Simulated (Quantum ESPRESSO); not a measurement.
# Te2Mo (P6_3/mmc): zone-centre phonons

Which modes does Te2Mo (P6_3/mmc) have at the zone centre?

Calculated with Quantum ESPRESSO 7.5; DFT LDA, scalar-relativistic, plane waves, GBRV ultrasoft pseudopotentials.

Experimental background.

For MoTe2, 2H (bulk crystal, literature), “MBE growth of 2H-MoTe2 and 1T'-MoTe2 on 3D substrates” (2017, arxiv:1705.00651) quotes earlier work: lattice constant a 3.52085 Å [literature value quoted for comparison]; lattice constant c 13.9664 Å [literature value quoted for comparison].

“Surface transport and band gap structure of exfoliated 2H-MoTe2 crystals” (2014, arxiv:1407.1219) reports for MoTe2, 2H (alpha), by optical transmission spectroscopy (exfoliated flakes 32 nm to 20 um thick, from chemical vapour transport crystal, 300 K): band gap (indirect optical gap from extrapolated square root of absorption …) 0.88 ± 0.05 eV [Extrapolated absorption onset; value is gap plus or minus an unresolved phonon energy …].

Most raw output is cut from this account.

## 1. The starting structure

Symmetry: P6_3/mmc, No. 194, hexagonal system. The conventional cell has a = 3.518 Å, b = 3.518 Å, c = 13.974 Å, α = 90.00°, β = 90.00°, γ = 120.00°. Te has 3 Mo at 2.72 Å nearest. Nearest to Mo lie 6 Te at 2.72 Å. Farther neighbours and most contacts between anions are not listed.

As a file:

```cif
data_structure
_symmetry_space_group_name_H-M 'P6_3/mmc'
_symmetry_Int_Tables_number 194
_cell_length_a 3.5182
_cell_length_b 3.5182
_cell_length_c 13.9736
_cell_angle_alpha 90.000
_cell_angle_beta 90.000
_cell_angle_gamma 120.000
_cell_volume 149.79
loop_
_atom_site_label
_atom_site_type_symbol
_atom_site_symmetry_multiplicity
_atom_site_Wyckoff_symbol
_atom_site_fract_x
_atom_site_fract_y
_atom_site_fract_z
_atom_site_occupancy
Te1 Te 4 f 0.33333 0.66667 0.62100 1
Mo1 Mo 2 c 0.33333 0.66667 0.25000 1
```

## 2. A first look

A cheap run with smearing and empty bands tells whether the crystal has a gap, which decides between fixed occupations and smearing later on.

File probe.in:

```
 &control
    calculation='scf',
    prefix='x',
    outdir='./tmp',
    pseudo_dir='./pseudo',
    tprnfor=.true.,
    tstress=.true.,
    verbosity='high',
 /
 &system
    ibrav=4,
    celldm(1)=6.64843445,
    celldm(3)=3.97180376,
    nat=6,
    ntyp=2,
    ecutwfc=40.0,
    ecutrho=240.0,
    occupations='smearing',
    smearing='gaussian',
    degauss=0.01,
 /
 &electrons
    conv_thr=1.0d-07,
    mixing_beta=0.7,
    electron_maxstep=100,
 /
ATOMIC_SPECIES
 Te    127.6000  Te.upf
 Mo     95.9500  Mo.upf
ATOMIC_POSITIONS crystal
 Te     0.333333333   0.666666667   0.621000000
 Te     0.666666667   0.333333333   0.121000000
 Te     0.333333333   0.666666667   0.879000000
 Te     0.666666667   0.333333333   0.379000000
 Mo     0.333333333   0.666666667   0.250000000
 Mo     0.666666667   0.333333333   0.750000000
K_POINTS automatic
 6 6 2 0 0 0
```

Started as:

```console
$ OMP_NUM_THREADS=1 mpirun -n 8 pw.x -nk 8 -in probe.in > probe.out
```

It took 12 s on 8 MPI ranks of Intel Xeon Platinum 8259CL at 2.50GHz (Skylake/Cascade Lake), shared host.

Numbers from this step:

```yaml
volume_per_atom: 24.96 Å³
pressure: -2.049 GPa
gap_on_the_k_mesh: 0.7397 eV
```

A gap of 0.74 eV opens on this mesh, so the crystal is taken as an insulator; the start stands at -2.0 GPa.

## 3. Relaxation

The relaxation runs at a cutoff a fifth above that of the response, since stress converges more slowly with the basis than frequencies do. Forces and stress are brought to rest with tight thresholds.

File relax.in:

```
 &control
    calculation='vc-relax',
    prefix='x',
    outdir='./tmp',
    pseudo_dir='./pseudo',
    tprnfor=.true.,
    tstress=.true.,
    forc_conv_thr=2.0d-05,
    etot_conv_thr=1.0d-07,
    nstep=40,
 /
 &system
    ibrav=4,
    celldm(1)=6.64843445,
    celldm(3)=3.97180376,
    nat=6,
    ntyp=2,
    ecutwfc=48,
    ecutrho=288.0,
    occupations='fixed',
    nbnd=28,
 /
 &electrons
    conv_thr=1.0d-11,
    mixing_beta=0.7,
    electron_maxstep=100,
 /
 &ions
 /
 &cell
    press_conv_thr=0.2,
 /
ATOMIC_SPECIES
 Te    127.6000  Te.upf
 Mo     95.9500  Mo.upf
ATOMIC_POSITIONS crystal
 Te     0.333333333   0.666666667   0.621000000
 Te     0.666666667   0.333333333   0.121000000
 Te     0.333333333   0.666666667   0.879000000
 Te     0.666666667   0.333333333   0.379000000
 Mo     0.333333333   0.666666667   0.250000000
 Mo     0.666666667   0.333333333   0.750000000
K_POINTS automatic
 9 9 2 0 0 0
```

Started as:

```console
$ OMP_NUM_THREADS=1 mpirun -n 8 pw.x -nk 8 -in relax.in > relax.out
```

The job ended after 4.1 min (8 MPI ranks; 33 min of CPU time).

Step by step:

| step | energy less that of the first step (eV) | largest force (eV/Å) | pressure (GPa) | volume (Å³) |
| --- | --- | --- | --- | --- |
| 1 | 0.0000 | 0.1385 | -2.05 | 149.79 |
| 2 | -0.0142 | 0.0498 | -0.78 | 148.23 |
| 3 | -0.0180 | 0.1214 | -0.11 | 147.18 |
| 4 | -0.0200 | 0.1157 | 0.12 | 146.54 |
| 5 | -0.0216 | 0.0615 | 0.13 | 145.94 |
| 6 | -0.0221 | 0.0265 | 0.02 | 145.82 |
| 7 | -0.0229 | 0.0100 | -0.12 | 145.66 |
| 8 | -0.0237 | 0.0300 | -0.20 | 145.46 |
| 9 | -0.0245 | 0.0378 | -0.21 | 145.15 |
| 10 | -0.0249 | 0.0250 | -0.11 | 144.69 |
| 11 | -0.0250 | 0.0100 | -0.04 | 144.67 |
| 12 | -0.0250 | 0.0000 | 0.00 | 144.68 |
| 13 | -0.0250 | 0.0000 | 0.00 | 144.68 |
| 14 | -0.0223 | 0.0001 | -0.01 | 144.68 |

| conventional cell, symmetrised | before | after | change |
| --- | --- | --- | --- |
| a (Å) | 3.518 | 3.486 | -0.9 % |
| b (Å) | 3.518 | 3.486 | -0.9 % |
| c (Å) | 13.974 | 13.747 | -1.6 % |
| volume (Å³/atom) | 24.96 | 24.11 | -3.4 % |

The atoms that moved most (Å, as changes of fractional coordinates times the final cell):

| atom | dx | dy | dz | length |
| --- | --- | --- | --- | --- |
| Te2 | 0.000 | 0.000 | -0.029 | 0.029 |
| Te1 | 0.000 | 0.000 | -0.029 | 0.029 |
| Te3 | 0.000 | 0.000 | 0.029 | 0.029 |
| Te4 | 0.000 | 0.000 | 0.029 | 0.029 |

The relaxed structure:

```
CELL_PARAMETERS angstrom
3.48608 0.00000 0.00000
-1.74304 3.01904 0.00000
0.00000 0.00000 13.74686
ATOMIC_POSITIONS crystal
Te 0.33333 0.66667 0.61889
Te 0.66667 0.33333 0.11889
Te 0.33333 0.66667 0.88111
Te 0.66667 0.33333 0.38111
Mo 0.33333 0.66667 0.25000
Mo 0.66667 0.33333 0.75000
```

The last row of the table of steps is pw.x's closing run on a basis chosen anew for the final cell, so its energy can jump.

Read from the output:

* volume per atom: 24.11 Å³
* pressure: -0.01267 GPa
* gap on the k-mesh: 0.6327 eV

The volume changes by -3.4 % from the cell with which this run began.

## 4. Ground state

The response is built on this ground state, so it is converged far tighter than an energy would need. With a gap, occupations are fixed, which also allows the response to an electric field.

File scf.in:

```
 &control
    calculation='scf',
    prefix='x',
    outdir='./tmp',
    pseudo_dir='./pseudo',
    tprnfor=.true.,
    tstress=.true.,
 /
 &system
    ibrav=4,
    celldm(1)=6.58774194,
    celldm(3)=3.94335531,
    nat=6,
    ntyp=2,
    ecutwfc=40.0,
    ecutrho=240.0,
    occupations='fixed',
    nbnd=28,
 /
 &electrons
    conv_thr=1.0d-12,
    mixing_beta=0.7,
    electron_maxstep=100,
 /
ATOMIC_SPECIES
 Te    127.6000  Te.upf
 Mo     95.9500  Mo.upf
ATOMIC_POSITIONS crystal
 Te     0.333333333   0.666666667   0.618884981
 Te     0.666666667   0.333333333   0.118884981
 Te     0.333333333   0.666666667   0.881115019
 Te     0.666666667   0.333333333   0.381115019
 Mo     0.333333333   0.666666667   0.250000000
 Mo     0.666666667   0.333333333   0.750000000
K_POINTS automatic
 9 9 2 0 0 0
```

Started as:

```console
$ OMP_NUM_THREADS=1 mpirun -n 8 pw.x -nk 8 -in scf.in > scf.out
```

It took 24 s on 8 MPI ranks.

Numbers from this step:

```
pressure          : 0.04800 GPa
gap on the k-mesh : 0.6326 eV
```

The cell stands at 0.048 GPa, close enough for phonons.

## 5. Zone-centre response

At q = 0 one unit cell holds all displacements; symmetry groups them into irreducible representations that are solved one by one. The response to a field gives ε∞ and the Born charges, which polar modes need.

File ph.in:

```
phonons
 &inputph
    prefix='x',
    outdir='./tmp',
    fildyn='g.dyn',
    tr2_ph=1.0d-18,
    epsil=.true.,
 /
0.000000000000 0.000000000000 0.000000000000
```

Started as:

```console
$ OMP_NUM_THREADS=1 mpirun -n 8 ph.x -nk 8 -in ph.in > ph.out
```

It took 18 min on 8 MPI ranks.

Read from the output:

```
miss of the charge sum rule                                       : 0.06900 e
largest acoustic frequency at the zone centre before the sum rule : -5.85 cm⁻¹
highest optical zone-centre mode (no LO-TO term)                  : 295.2 cm⁻¹
lowest optical zone-centre mode                                   : 28.79 cm⁻¹
mean high-frequency dielectric constant                           : 17.84
largest Born charge in size (third of the trace)                  : 2.759 e
```

Born charge (rows field, columns displacement), before the sum rule (e), principal values of the symmetric part by kind of site:

| atom | atoms with these values | low | middle | high | mean |
| --- | --- | --- | --- | --- | --- |
| Te1 | 4 | 0.89 | 1.61 | 1.61 | 1.37 |
| Mo5 | 2 | -3.23 | -3.23 | -1.82 | -2.76 |

In full for Mo5:

```
-3.23  0.00  0.00
 0.00 -3.23  0.00
 0.00  0.00 -1.82
```

High-frequency dielectric tensor:

```
20.36  0.00  0.00
 0.00 20.36  0.00
 0.00  0.00 12.81
```

The acoustic modes at Γ come out as far as 5.8 cm⁻¹ from zero, where they should vanish, a small numerical error; the Born charges miss their sum rule by 0.069 e, too much: mesh or cutoff is short for the field response.

## 6. Zone-centre analysis

A rigid shift of the crystal must cost nothing, but grids and finite bases break this; the acoustic sum rule is imposed before the matrix is diagonalised again. With Born charges the intensities follow, and the static dielectric tensor.

File dynmat.in:

```
 &input
    fildyn='g.dyn',
    asr='crystal',
    fileig='dynmat.eig',
    lperm=.true.,
 /
```

Started as:

```console
$ dynmat.x -in dynmat.in > dynmat.out
```

The job ended after 0.57 s (1 thread).

Numbers from this step:

| Item | Value |
| --- | --- |
| mean static dielectric constant | 19.16 |

Unit eigenvectors of the mass-weighted matrix after the sum rule; no LO-TO term. Modes at Γ, with each element's share of the kinetic energy:

| mode | frequency (cm⁻¹) | Te % | Mo % |
| --- | --- | --- | --- |
| 1 | 0.0 | 73 | 27 |
| 2 | 0.0 | 73 | 27 |
| 3 | 0.0 | 73 | 27 |
| 4 | 28.8 | 73 | 27 |
| 5 | 28.8 | 73 | 27 |
| 6 | 39.6 | 73 | 27 |
| 7 | 119.1 | 100 | 0 |
| 8 | 119.1 | 100 | 0 |
| 9 | 121.2 | 100 | 0 |
| 10 | 121.2 | 100 | 0 |
| 11 | 174.2 | 100 | 0 |
| 12 | 177.9 | 100 | 0 |
| 13 | 238.8 | 27 | 73 |
| 14 | 238.8 | 27 | 73 |
| 15 | 238.8 | 27 | 73 |
| 16 | 238.8 | 27 | 73 |
| 17 | 289.1 | 27 | 73 |
| 18 | 295.2 | 27 | 73 |

Displacements in mode 5 (28.8 cm⁻¹), the largest set to 1:
```
Te1  1.00  0.85  0.00
Te2 -1.00 -0.85  0.00
Te3  1.00  0.85  0.00
Te4 -1.00 -0.85  0.00
Mo5 -0.99 -0.84  0.00
Mo6  0.99  0.84  0.00
```

Displacements in mode 16 (238.8 cm⁻¹), the largest set to 1:
```
Te1 -0.19 -0.38  0.00
Te2 -0.19 -0.38  0.00
Te3 -0.19 -0.38  0.00
Te4 -0.19 -0.38  0.00
Mo5  0.51  1.00  0.00
Mo6  0.51  1.00  0.00
```

Degenerate modes summed, no LO-TO term. Infrared lines, with heights relative to the strongest:

| position (cm⁻¹) | lines merged | IR intensity, relative |
| --- | --- | --- |
| 29 | 2 | 0.0 |
| 40 | 1 | 0.0 |
| 119 | 2 | 0.0 |
| 121 | 2 | 0.0 |
| 174 | 1 | 0.0 |
| 178 | 1 | 0.0 |
| 239 | 4 | 100 |
| 289 | 1 | 16 |
| 295 | 1 | 0.0 |

Static dielectric tensor (ions relaxed, fixed cell):

```
22.14  0.00  0.00
 0.00 22.14  0.00
 0.00  0.00 13.19
```

The rule moves no optical mode by more than 0.1 cm⁻¹.

## 7. Sum rules set otherwise: a sum rule for molecules or wires on a crystal

This rule also removes rotations, which suits molecules and not a crystal; it is tried to see the harm.

File dynmat.in:

```
 &input
    fildyn='g.dyn',
    asr='zero-dim',
    fileig='dynmat.eig',
    lperm=.true.,
 /
```

Started as:

```console
$ dynmat.x -in dynmat.in > dynmat.out
```

It took 0.59 s on 1 thread.

The program raised no error, yet the settings are not those of a careful run.

The fault: a sum rule for molecules or wires on a crystal; 3 optical modes are projected out to zero frequency, as if they were rotations.

For a crystal the rule has to be 'simple' or 'crystal'.

Zone-centre frequencies as printed; negative means imaginary. Modes:

| mode | frequency (cm⁻¹) |
| --- | --- |
| 1 | 0 |
| 2 | 0 |
| 3 | 0 |
| 4 | 0 |
| 5 | 0 |
| 6 | 0 |
| 7 | 39.49 |
| 8 | 112.6 |
| 9 | 117 |
| 10 | 119.1 |
| 11 | 119.1 |
| 12 | 174.2 |
| 13 | 177.9 |
| 14 | 238.5 |
| 15 | 238.8 |
| 16 | 238.8 |
| 17 | 286.7 |
| 18 | 289.1 |

## 8. Sum rules set otherwise (asr no)

Without the rule the raw error of the acoustic modes shows.

File dynmat.in:

```
 &input
    fildyn='g.dyn',
    asr='no',
    fileig='dynmat.eig',
    lperm=.true.,
 /
```

Started as:

```console
$ dynmat.x -in dynmat.in > dynmat.out
```

It took 0.57 s on 1 thread.

Zone-centre frequencies as printed; negative means imaginary. Modes:

| mode | frequency (cm⁻¹) |
| --- | --- |
| 1 | -5.85 |
| 2 | -5.51 |
| 3 | -5.51 |
| 4 | 28.79 |
| 5 | 28.79 |
| 6 | 39.56 |
| 7 | 119.1 |
| 8 | 119.1 |
| 9 | 121.2 |
| 10 | 121.2 |
| 11 | 174.2 |
| 12 | 177.9 |
| 13 | 238.8 |
| 14 | 238.8 |
| 15 | 238.8 |
| 16 | 238.8 |
| 17 | 289.1 |
| 18 | 295.2 |

Against the first rule no mode moves by more than 5.9 cm⁻¹.

## 9. The LO-TO splitting (1 0 0)

A longitudinal polar mode sets up a macroscopic field that stiffens it; the term hangs on the direction from which q goes to zero.

File dynmat.in:

```
 &input
    fildyn='g.dyn',
    asr='crystal',
    fileig='dynmat.eig',
    q(1)=1.0,
    q(2)=0.0,
    q(3)=0.0,
 /
```

Started as:

```console
$ dynmat.x -in dynmat.in > dynmat.out
```

The job ended after 0.57 s (1 thread).

Read from the output:

- highest mode moved by the LO-TO term: 249.1 cm⁻¹

Zone-centre frequencies as printed; negative means imaginary. Modes:

| mode | frequency (cm⁻¹) |
| --- | --- |
| 1 | 0 |
| 2 | 0 |
| 3 | 0 |
| 4 | 28.79 |
| 5 | 28.79 |
| 6 | 39.56 |
| 7 | 119.1 |
| 8 | 119.1 |
| 9 | 121.2 |
| 10 | 121.2 |
| 11 | 174.2 |
| 12 | 177.9 |
| 13 | 238.8 |
| 14 | 238.8 |
| 15 | 238.8 |
| 16 | 249.1 |
| 17 | 289.1 |
| 18 | 295.2 |

The field moves one mode, from 239 to 249 cm⁻¹; the others stay.

## 10. Modes along a direction of q (0 0 1)

File dynmat.in:

```
 &input
    fildyn='g.dyn',
    asr='crystal',
    fileig='dynmat.eig',
    q(1)=0.0,
    q(2)=0.0,
    q(3)=1.0,
 /
```

Started as:

```console
$ dynmat.x -in dynmat.in > dynmat.out
```

Wall time 0.58 s (1 thread).

Numbers from this step:

* highest mode moved by the LO-TO term: 293.4 cm⁻¹

Zone-centre frequencies as printed; negative means imaginary. Modes:

| mode | frequency (cm⁻¹) |
| --- | --- |
| 1 | 0 |
| 2 | 0 |
| 3 | 0 |
| 4 | 28.79 |
| 5 | 28.79 |
| 6 | 39.56 |
| 7 | 119.1 |
| 8 | 119.1 |
| 9 | 121.2 |
| 10 | 121.2 |
| 11 | 174.2 |
| 12 | 177.9 |
| 13 | 238.8 |
| 14 | 238.8 |
| 15 | 238.8 |
| 16 | 238.8 |
| 17 | 293.4 |
| 18 | 295.2 |

The field moves one mode, from 289 to 293 cm⁻¹; the others stay.

## 11. The LO-TO splitting (1 1 1)

File dynmat.in:

```
 &input
    fildyn='g.dyn',
    asr='crystal',
    fileig='dynmat.eig',
    q(1)=1.0,
    q(2)=1.0,
    q(3)=1.0,
 /
```

Started as:

```console
$ dynmat.x -in dynmat.in > dynmat.out
```

The job ended after 0.57 s (1 thread).

Numbers from this step:

```yaml
highest_mode_moved_by_the_lo_to_term: 290.3 cm⁻¹
```

Zone-centre frequencies as printed; negative means imaginary. Modes:

| mode | frequency (cm⁻¹) |
| --- | --- |
| 1 | 0 |
| 2 | 0 |
| 3 | 0 |
| 4 | 28.79 |
| 5 | 28.79 |
| 6 | 39.56 |
| 7 | 119.1 |
| 8 | 119.1 |
| 9 | 121.2 |
| 10 | 121.2 |
| 11 | 174.2 |
| 12 | 177.9 |
| 13 | 238.8 |
| 14 | 238.8 |
| 15 | 238.8 |
| 16 | 246.5 |
| 17 | 290.3 |
| 18 | 295.2 |

The field moves 2 modes; the highest of them now lies at 290 cm⁻¹, where the highest that moved away lay at 289.

## 12. Summary of results

```
space group after relaxation                                                            : P6_3/mmc
volume per atom                                                                         : 24.1 Å³
gap on the k-mesh                                                                       : 0.633 eV
highest optical zone-centre mode (no LO-TO term)                                        : 295.2 cm⁻¹
lowest optical zone-centre mode                                                         : 28.8 cm⁻¹
highest mode moved by the LO-TO term (probably not converged in the k mesh)             : 293.4 cm⁻¹
mean high-frequency dielectric constant (probably not converged in the k mesh)          : 17.8
largest Born charge in size (third of the trace) (probably not converged in the k mesh) : 2.76 e
mean static dielectric constant (probably not converged in the k mesh)                  : 19.2
imaginary optical modes at the zone centre (no q mesh in this session)                  : none
```

What this shows: At the LDA level the optical modes of Te2Mo (P6_3/mmc) at the zone centre (no LO-TO term) run from 29 to 295 cm⁻¹. Along the directions run, the highest mode that the macroscopic field moves lies at 293 cm⁻¹. Lattice motion raises the mean dielectric constant from 17.84 to 19.16. The Born charges miss their sum rule by 0.069 e, a sign that the k mesh or the cutoff is short for the field response. ε∞, the Born charges and what follows from them are probably not converged in the k mesh. Of the 15 optical modes, 7 are Raman active alone, 5 are silent and 3 are infrared active alone; inversion symmetry keeps the two sets apart. These are harmonic frequencies at zero temperature: anharmonic shifts and linewidths and thermal expansion are left out. Spin-orbit coupling is left out, which can matter for the heavy elements here.

Calculation against experiment:

| quantity | measured | LDA GBRV ultrasoft, Quantum ESPRESSO |
| --- | --- | --- |
| lattice constant a (Å) | 3.52085 | 3.486 (-1.0 %) |
| lattice constant c (Å) | 13.9664 | 13.747 (-1.6 %) |
| band gap (gap on the k-mesh) (eV) | 0.88 | 0.63 (-0.25 eV) |

Measured values from arxiv:1705.00651 (2017) and arxiv:1407.1219 (2014).

How well it matches: The lattice constant a is off by -1.0 %: fair agreement. The lattice constant c is off by -1.6 %: fair agreement. The band gap is off by -0.25 eV. The computed gap is read on a k-mesh, which can miss the band edges. An optical gap can lie under the band gap by the exciton's binding. Spin-orbit coupling, left out here, can change the gap with such heavy elements. Zero-point and thermal motion shift the measured gap. The grades are ours: good and fair within 0.7 and 1.5 % for the lattice constant a and 0.8 and 2 % for the lattice constant c. For lattice constants the calculation has a static lattice, without zero-point motion or thermal expansion. Limits of convergence are named above.

[Host names and launcher messages were left out of these logs when they were recorded.]

[Logs are printed without paths, hosts, clocks, repeated set-up lines and the standing remarks that a program may print on its own settings, such as how far it seeks lower states.]

[Hosts, paths, dates, database ids (printed as entryN), source tags and the programs' standing remarks are cut or masked in the printed files.]
